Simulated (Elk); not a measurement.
# GdCl3: spin-resolved bands and density of states

Wanted: the exchange-split electronic structure of GdCl3.

Program: Elk 11.2.3 (patched build). Level of theory: PBE with U = 6.00 eV on Gd f; all-electron APW+lo, Dirac cores, scalar-relativistic bands. Results are calculated unless marked as measured.

### 1. Starting point

Symmetry: P6_3/m, No. 176, hexagonal system. Conventional cell: a = 7.363 Å, b = 7.363 Å, c = 4.105 Å, α = 90.00°, β = 90.00°, γ = 120.00°. Nearest to Gd lie 9 Cl at 2.82 to 2.91 Å. Nearest to Cl lie 3 Gd at 2.82 to 2.91 Å. Farther neighbours and most contacts between anions are not listed.

### 2. The magnetic state

Bands and densities of states are read from a converged potential, so the magnetic state comes first.

This is the lowest of the starts that converged (ferro ++).

Moments are seeded by fields in the spheres (the last three columns under atoms), set against the wanted direction and reduced each loop.

The input, elk.in:

```
tasks
  0
  33
  73

xctype
  20

rgkmax
  7.0

nempty
  8

swidth
  0.001837

reducebf
  0.6

epsengy
  1e-05

maxscl
  100

lmaxi
  3

lmaxo
  10

lmaxapw
  10

spinpol
  .true.

sppath
  './'

avec
  13.91405345562 0.00000000000 0.00000000000
  -6.95702672781 12.04992376225 0.00000000000
  0.00000000000 0.00000000000 7.75732574159

atoms
  2
  'Gd.in'
  2
  0.3333333333 0.6666666667 0.2500000000   0.000000 0.000000 -0.500000
  0.6666666667 0.3333333333 0.7500000000   0.000000 0.000000 -0.500000
  'Cl.in'
  6
  0.3900000000 0.3027000000 0.2500000000   0.000000 0.000000 0.000000
  0.0873000000 0.3900000000 0.7500000000   0.000000 0.000000 0.000000
  0.6973000000 0.0873000000 0.2500000000   0.000000 0.000000 0.000000
  0.6100000000 0.6973000000 0.7500000000   0.000000 0.000000 0.000000
  0.9127000000 0.6100000000 0.2500000000   0.000000 0.000000 0.000000
  0.3027000000 0.9127000000 0.7500000000   0.000000 0.000000 0.000000

ngridk
  6 6 6

dft+u
  1 1
  1 3 0.220496 0.000000

plot3d
  0 0 0
  1 0 0
  0 1 0
  0 0 1
  37 37 21
```

Launch:

```
$ OMP_NUM_THREADS=16 elk
```

Numbers of over 12 decimals in the logs are rounded to 6 here.

What it wrote:

```text
Warning(init1): few empty states an atom for a second variation :    8.000000000
 they are its basis, with spin, DFT+U, afieldc (12 by default), in Hartree-Fock and RDMFT; 30 and more for pressures

--- INFO.OUT ---
┌─────────────────────────┐
│ Elk code version 11.2.3 │
└─────────────────────────┘

All units are atomic (Hartree, Bohr, etc.)

┌─────────────────────────────────────────────────┐
│ Ground-state run starting from atomic densities │
└─────────────────────────────────────────────────┘

Lattice vectors :
   13.91405346       0.000000000       0.000000000
  -6.957026728       12.04992376       0.000000000
   0.000000000       0.000000000       7.757325742

Species : 1 (Gd)
 parameters loaded from : Gd.in
 name : gadolinium
 nuclear charge    :   -64.00000000
 electronic charge :    64.00000000
 atomic mass :    286649.2145
 muffin-tin radius :    2.800000000
 number of radial points in muffin-tin :   1393
 inner part over the whole radius :   0.9992705866E-02
 number on inner part of muffin-tin    :    998
 approximate nuclear radius :   0.9600684756E-04
 number of mesh points to nuclear radius :    511
 atomic positions (lattice), magnetic fields (Cartesian) :
  1 :   0.33333333  0.16666667  0.25000000    0.00000000  0.00000000 -0.50000000
  2 :  -0.33333333 -0.16666667 -0.25000000    0.00000000  0.00000000 -0.50000000

Species : 2 (Cl)
 parameters loaded from : Cl.in
 name : chlorine
 nuclear charge    :   -17.00000000
 electronic charge :    17.00000000
 atomic mass :    64626.86550
 muffin-tin radius :    2.200000000
 number of radial points in muffin-tin :    793
 inner part over the whole radius :   0.9992010025E-02
 number on inner part of muffin-tin    :    555
 approximate nuclear radius :   0.6305718926E-04
 number of mesh points to nuclear radius :    253
 atomic positions (lattice), magnetic fields (Cartesian) :
  1 :   0.39000000 -0.19730000  0.25000000    0.00000000  0.00000000  0.00000000
  2 :   0.08730000 -0.11000000 -0.25000000    0.00000000  0.00000000  0.00000000
  3 :  -0.30270000 -0.41270000  0.25000000    0.00000000  0.00000000  0.00000000
  4 :  -0.39000000  0.19730000 -0.25000000    0.00000000  0.00000000  0.00000000
  5 :  -0.08730000  0.11000000  0.25000000    0.00000000  0.00000000  0.00000000
  6 :   0.30270000  0.41270000 -0.25000000    0.00000000  0.00000000  0.00000000

Total number of atoms per unit cell :    8
Total muffin-tin volume :    451.5180738
 ratio of muffin-tin to unit cell volume :   0.3471563744

Spin treatment :
 spin-polarised
 global magnetic field (Cartesian) :    0.000000000       0.000000000       0.000000000
 collinear magnetisation in z-direction

Number of Bravais lattice symmetries :   24
Number of crystal symmetries         :   12
Crystal has inversion symmetry
Real symmetric eigensolver will be used

k-point grid :      6     6     6
k-point offset :    0.000000000       0.000000000       0.000000000
k-point set is reduced with full crystal symmetry group
Total number of k-points :       32

Muffin-tin radius times maximum |G+k| :    7.000000000
 using average radius
Maximum |G+k| for APW functions       :    2.978723404
Maximum (1/2)|G+k|²                   :    4.436396560
Maximum |G| for potential and density :    12.00000000
Constant for pseudocharge density :    8
 order of it for each species :   15  15
 order of it for pair densities of each species (exact exchange by exxq0 0: 19) :   14   8
Radial integration step length :    1

G-vector grid sizes :     54    54    30
Number of G-vectors :    37973

Maximum angular momentum used for
 APW functions            :   10
 outer part of muffin-tin :   10
 inner part of muffin-tin :    3

Number of empty states         :     64
Total number of valence states :    208
Total number of core states    :    152

Third-order local-orbitals added for an l without core states : T
Total number of local-orbitals :     98

Exchange-correlation functional :     20     0     0
 Perdew-Burke-Ernzerhof, Phys. Rev. Lett. 77, 3865 (1996)
 gradient requirement :    1
 generalised gradient approximation (GGA)

DFT+U calculation
 fully localised limit (FLL)
 see Phys. Rev. B 52, R5467 (1995)
 species : 1 (Gd), l = 3, U =   0.22049600, J =   0.00000000

Smearing type :    3
 Fermi-Dirac
Smearing width :   0.1837000000E-02
Effective electronic temperature (K) :    580.0787206

Mixing type :    3
 Broyden mixing, J. Phys. A: Math. Gen. 17, L317 (1984)

Kohn-Sham potential initialised from atomic data

┌──────────────────────────────┐
│ Self-consistent loop started │
└──────────────────────────────┘

┌─────────────────┐
│ Loop number : 1 │
└─────────────────┘

Energies :
 Fermi                       :    -0.20399454793400E-01
 sum of occupied eigenvalues :     -15498.058771980
 electron kinetic            :      27384.219060447
 core electron kinetic       :      26848.529181004
 Coulomb                     :     -52046.677900283
 Coulomb potential           :     -41990.464502318
 nuclear-nuclear             :     -1956.4565175052
 electron-nuclear            :     -58226.133630931
 Hartree                     :      8135.9122481534
 Madelung                    :     -31051.445649124
 xc potential                :     -890.66330325964
 xc effective B-field        :     -1.342041
 external B-field            :      0.000000
 exchange                    :     -658.78047281862
 correlation                 :     -11.318707115152
 DFT+U                       :      1.535286
 electron entropic           :    -0.44334234005327E-11
 total energy                :     -25331.022733695
 (external B-field energy excluded from total)

Density of states at Fermi energy :   0.5401413935E-07
 (states/Hartree/unit cell)

Estimated indirect band gap :   0.9333690498E-01
 from k-point 4 to k-point 25
Estimated direct band gap   :   0.9598946537E-01
 at k-point 4

Charges :
 core                        :    152.0000000
 valence                     :    78.00000000
 interstitial                :    12.02848705
 muffin-tins (core leakage)
  species : 1 (Gd)
   atom 1                    :    61.68961018     (  0.9778495013E-05)
   atom 2                    :    61.68961018     (  0.9778495013E-05)
  species : 2 (Cl)
   atom 1                    :    15.76538210     (  0.1492226571E-04)
   atom 2                    :    15.76538210     (  0.1492226571E-04)
   atom 3                    :    15.76538210     (  0.1492226571E-04)
   atom 4                    :    15.76538210     (  0.1492226571E-04)
   atom 5                    :    15.76538210     (  0.1492226571E-04)
   atom 6                    :    15.76538210     (  0.1492226571E-04)
 total in muffin-tins        :    217.9715130
 total calculated charge     :    229.9998797
 total charge                :    230.0000000
 error                       :   0.1202636148E-03

Moments :
 interstitial                :   0.1145814873
 muffin-tins
  species : 1 (Gd)
   atom 1                    :    6.961828833
   atom 2                    :    6.961828833
  species : 2 (Cl)
   atom 1                    :  -0.6373193818E-02
   atom 2                    :  -0.6373193818E-02
   atom 3                    :  -0.6373193818E-02
   atom 4                    :  -0.6373193818E-02
   atom 5                    :  -0.6373193818E-02
   atom 6                    :  -0.6373193818E-02
 total in muffin-tins        :    13.88541850
 total moment                :    13.99999999

[... earlier loops left out ...]

┌──────────────────┐
│ Loop number : 23 │
└──────────────────┘

Energies :
 Fermi                       :     0.116447
 sum of occupied eigenvalues :     -15474.482514119
 electron kinetic            :      27384.651224940
 core electron kinetic       :      26847.814512773
 Coulomb                     :     -52046.865330097
 Coulomb potential           :     -41985.615155150
 nuclear-nuclear             :     -1956.4565175052
 electron-nuclear            :     -58230.948107997
 Hartree                     :      8140.5392954053
 Madelung                    :     -31054.057752521
 xc potential                :     -872.14983694624
 xc effective B-field        :     -1.368747
 external B-field            :      0.000000
 exchange                    :     -658.74962982175
 correlation                 :     -11.320094627932
 DFT+U                       :      1.541990
 electron entropic           :    -0.43937359785070E-11
 total energy                :     -25330.741839714
 (external B-field energy excluded from total)

Density of states at Fermi energy :   0.5371520713E-07
 (states/Hartree/unit cell)

Estimated indirect band gap :   0.1486144157
 from k-point 4 to k-point 1
Estimated direct band gap   :   0.1497361361
 at k-point 1

Charges :
 core                        :    152.0000000
 valence                     :    78.00000000
 interstitial                :    12.11848746
 muffin-tins (core leakage)
  species : 1 (Gd)
   atom 1                    :    61.82527922     (  0.9521326817E-05)
   atom 2                    :    61.82527922     (  0.9521326817E-05)
  species : 2 (Cl)
   atom 1                    :    15.70515902     (  0.1517689574E-04)
   atom 2                    :    15.70515902     (  0.1517689574E-04)
   atom 3                    :    15.70515902     (  0.1517689574E-04)
   atom 4                    :    15.70515902     (  0.1517689574E-04)
   atom 5                    :    15.70515902     (  0.1517689574E-04)
   atom 6                    :    15.70515902     (  0.1517689574E-04)
 total in muffin-tins        :    217.8815125
 total calculated charge     :    229.9998785
 total charge                :    230.0000000
 error                       :   0.1215234591E-03

Moments :
 interstitial                :   0.9602527361E-01
 muffin-tins
  species : 1 (Gd)
   atom 1                    :    7.033907803
   atom 2                    :    7.033907803
  species : 2 (Cl)
   atom 1                    :  -0.2730679427E-01
   atom 2                    :  -0.2730679427E-01
   atom 3                    :  -0.2730679427E-01
   atom 4                    :  -0.2730679427E-01
   atom 5                    :  -0.2730679427E-01
   atom 6                    :  -0.2730679427E-01
 total in muffin-tins        :    13.90397484
 total moment                :    14.00000011

┌──────────────────────────────┐
│ Self-consistent loop stopped │
└──────────────────────────────┘

Wrote STATE.OUT
```

Elapsed: 7.5 min, on 16 threads of Arm Neoverse V2, shared host; peak memory 3.5 GiB; 1.7 h of CPU time.

Spin moment in the muffin-tin sphere by atom:

```csv
atom,spin moment in the muffin-tin sphere (μB)
Gd1,7.03
Gd2,7.03
Cl3,-0.03
Cl4,-0.03
Cl5,-0.03
Cl6,-0.03
Cl7,-0.03
Cl8,-0.03
```

This step gave:

| Item | Value |
| --- | --- |
| density of states at the Fermi level | 1.97e-9 states/eV/cell |
| moment between the spheres | 0.09602 μB |
| magnetization | 14 μB |
| final state | ferromagnetic |

### 3. Levels along a path and on the mesh

The potential is kept. Point names follow a standard table for this cell's lattice and can differ from other conventions. The density of states is interpolated from the levels on the mesh (so its value at the Fermi level can differ from the smeared one of the ground-state run), and the bands are solved anew along a path of special points.

elk.in, as its differences from that of step 2:

```diff
@@ -1,5 +1,5 @@
 tasks
-  0
-  33
-  73
+  10
+  20
+  15
 
@@ -50,4 +50,4 @@
   2
-  0.3333333333 0.6666666667 0.2500000000   0.000000 0.000000 -0.500000
-  0.6666666667 0.3333333333 0.7500000000   0.000000 0.000000 -0.500000
+  0.3333333333 0.6666666667 0.2500000000   0.000000 0.000000 -0.000500
+  0.6666666667 0.3333333333 0.7500000000   0.000000 0.000000 -0.000500
   'Cl.in'
@@ -68,7 +68,14 @@
 
-plot3d
-  0 0 0
-  1 0 0
-  0 1 0
-  0 0 1
-  37 37 21
+wplot
+  300 60 1
+  -0.35000 0.25000
+
+plot1d
+  7 84
+  0.00000000 0.00000000 0.00000000
+  0.50000000 0.00000000 0.00000000
+  0.33333333 0.33333333 0.00000000
+  0.00000000 0.00000000 0.00000000
+  0.00000000 0.00000000 0.50000000
+  0.50000000 0.00000000 0.50000000
+  0.33333333 0.33333333 0.50000000
```

Launch:

```
$ OMP_NUM_THREADS=16 elk
```

What it wrote:

```text
┌─────────────────────────────────┐
│ Elk code version 11.2.3 started │
└─────────────────────────────────┘

Info(readinput): the functional depends on the density's gradient
 muffin-tin radial points multiplied by    2.00000
 (not where nrmtscf is given)

┌───────────────────┐
│ Current task : 10 │
└───────────────────┘

Info(findsymcrys): atomic basis shift (lattice) :
   0.000000000      0.5000000000       0.000000000
See GEOMETRY.OUT for new atomic positions

Info(writedos):
 Total density of states written to TDOS.OUT

 Partial density of states written to PDOS_Sss_Aaaaa.OUT
 for all species and atoms

 Spin-quantisation axis :    0.000000000       0.000000000       1.000000000

 Eigenvalues of a random matrix symmetrised with the site
 symmetries in the Yₗₘ basis written to ELMIREP.OUT for all
 species and atoms. Degenerate eigenvalues correspond to
 irreducible representations of each site symmetry group

 Interstitial density of states written to IDOS.OUT

 Fermi energy is at zero in plots

 DOS units are states/Hartree/unit cell

┌───────────────────┐
│ Current task : 20 │
└───────────────────┘

Info(bandstr):
 Band structure plot written to BAND.OUT

 Fermi energy is at zero in plot

 Vertex location lines written to BANDLINES.OUT

┌───────────────────┐
│ Current task : 15 │
└───────────────────┘

Warning(init1): few empty states an atom for a second variation :    8.000000000
 they are its basis, with spin, DFT+U, afieldc (12 by default), in Hartree-Fock and RDMFT; 30 and more for pressures

Info(writelsj):
 muffin-tin L, S and J expectation values written to LSJ.OUT

┌──────────────────┐
│ Elk code stopped │
└──────────────────┘
```

Wall time 97 s (16 threads); peak memory 6.8 GiB; 15 min of CPU time.

Electronic bands along the path, in eV, zero at the Fermi level; # counts the bands kept:

```csv
point,up #29,up #30,up #31,up #32,down #15,down #16,down #17,down #18
Γ,-1.58,-1.30,-1.11,-1.11,-1.53,-1.28,-1.11,-1.11
halfway,-1.47,-1.45,-1.32,-1.13,-1.47,-1.44,-1.32,-1.13
M,-1.78,-1.64,-1.29,-1.08,-1.76,-1.65,-1.33,-1.08
0.56 of the way,-1.82,-1.59,-1.23,-1.11,-1.80,-1.60,-1.26,-1.12
K,-1.81,-1.55,-1.16,-1.16,-1.83,-1.54,-1.19,-1.19
halfway,-1.56,-1.50,-1.27,-1.15,-1.56,-1.48,-1.26,-1.15
Γ,-1.58,-1.30,-1.11,-1.11,-1.53,-1.28,-1.11,-1.11
0.52 of the way,-1.90,-1.69,-1.39,-1.39,-1.88,-1.68,-1.40,-1.40
A,-1.66,-1.66,-1.66,-1.66,-1.64,-1.64,-1.64,-1.64
halfway,-1.65,-1.65,-1.49,-1.49,-1.64,-1.64,-1.50,-1.50
L,-1.62,-1.62,-1.30,-1.30,-1.61,-1.61,-1.32,-1.32
0.44 of the way,-1.55,-1.55,-1.33,-1.33,-1.54,-1.54,-1.35,-1.35
H,-1.43,-1.43,-1.39,-1.39,-1.42,-1.42,-1.42,-1.42
```

The density of states has structure finer than the step of the table below, so its rows give means over 0.5 eV, whole bins alone (the curve runs from -9.52 to 6.75 eV). Peaks (eV: height): up -7.89: 85.7; down 3.27: 73.7; Gd1 f up -7.89: 42.5; Gd1 f down 3.27: 35.6; Cl3 p up -3.16: 0.564, -2.34: 0.863, -1.96: 0.925, -1.31: 0.972.

Density of states against energy, zero at the Fermi level; means over each step; values in states/eV/cell:

```csv
energy (eV),up,down,Gd1 f up,Gd1 f down,Cl3 p up,Cl3 p down
-8.5,0,0,0,0,0,0
-8.0,28.0,0,13.9,0,0.00918,0
-7.5,0,0,0,0,0,0
-7.0,0,0,0,0,0,0
-6.5,0,0,0,0,0,0
-6.0,0,0,0,0,0,0
-5.5,0,0,0,0,0,0
-5.0,0.0917,0.00368,1.7e-4,0,0.00838,3.4e-4
-4.5,4.10,3.61,0.00624,0.00272,0.377,0.339
-4.0,4.15,4.03,0.00854,0.00487,0.398,0.390
-3.5,4.47,4.69,0.0126,0.00980,0.451,0.480
-3.0,4.54,4.71,0.0162,0.0155,0.479,0.506
-2.5,6.05,6.15,0.0235,0.0268,0.673,0.696
-2.0,5.04,5.19,0.0172,0.0235,0.595,0.617
-1.5,6.21,6.36,0.0175,0.0273,0.770,0.794
-1.0,1.34,1.25,0.00241,0.00361,0.173,0.163
-0.5,0,0,0,0,0,0
0.0,0,0,0,0,0,0
0.5,0,0,0,0,0,0
1.0,0,0,0,0,0,0
1.5,0,0,0,0,0,0
2.0,0,0,0,0,0,0
2.5,0,0,0,0,0,0
3.0,0.334,14.5,4.0e-4,6.96,0.00477,0.00888
3.5,3.19,13.5,0.00314,6.53,0.0228,0.0108
4.0,4.84,1.25,0.00632,0.0501,0.0538,0.0102
4.5,5.85,3.01,0.00793,0.0620,0.108,0.0179
5.0,3.86,5.89,0.00485,0.0724,0.0927,0.0664
5.5,1.95,4.74,0.00148,0.0388,0.0511,0.0792
6.0,0.156,4.36,8.4e-5,0.0190,0.00204,0.0933
```

### 4. What came out

| Item | Value |
| --- | --- |
| state | ferromagnetic |
| largest moment | 7.03 μB |

Right at the Fermi level (the table gives means over its steps) the density of states is 0 states/eV a cell for spin up and 0 for spin down: a gap in both channels. Within the window shown, the centres of the Gd1 f states of the two spins lie 11 eV apart, a rough measure of the splitting of the spins, to which the U adds. The state is the lowest of the starts that converged. These are Kohn–Sham levels without spin–orbit coupling. The f shell is half filled, so the spin-only picture is fair.

[Logs and program files are shortened in this print: banners, set-up blocks, solver, clock and traceback lines can be left out without a mark of their own.]

[Logs are printed without paths, hosts, clocks, repeated set-up lines and the standing remarks that a program may print on its own settings, such as how far it seeks lower states.]

[Hosts, paths, dates, database ids (printed as entryN), source tags and the programs' standing remarks are cut or masked in the printed files.]

[Where a cell is said to come from a database of computed structures, the database is the Materials Project.]
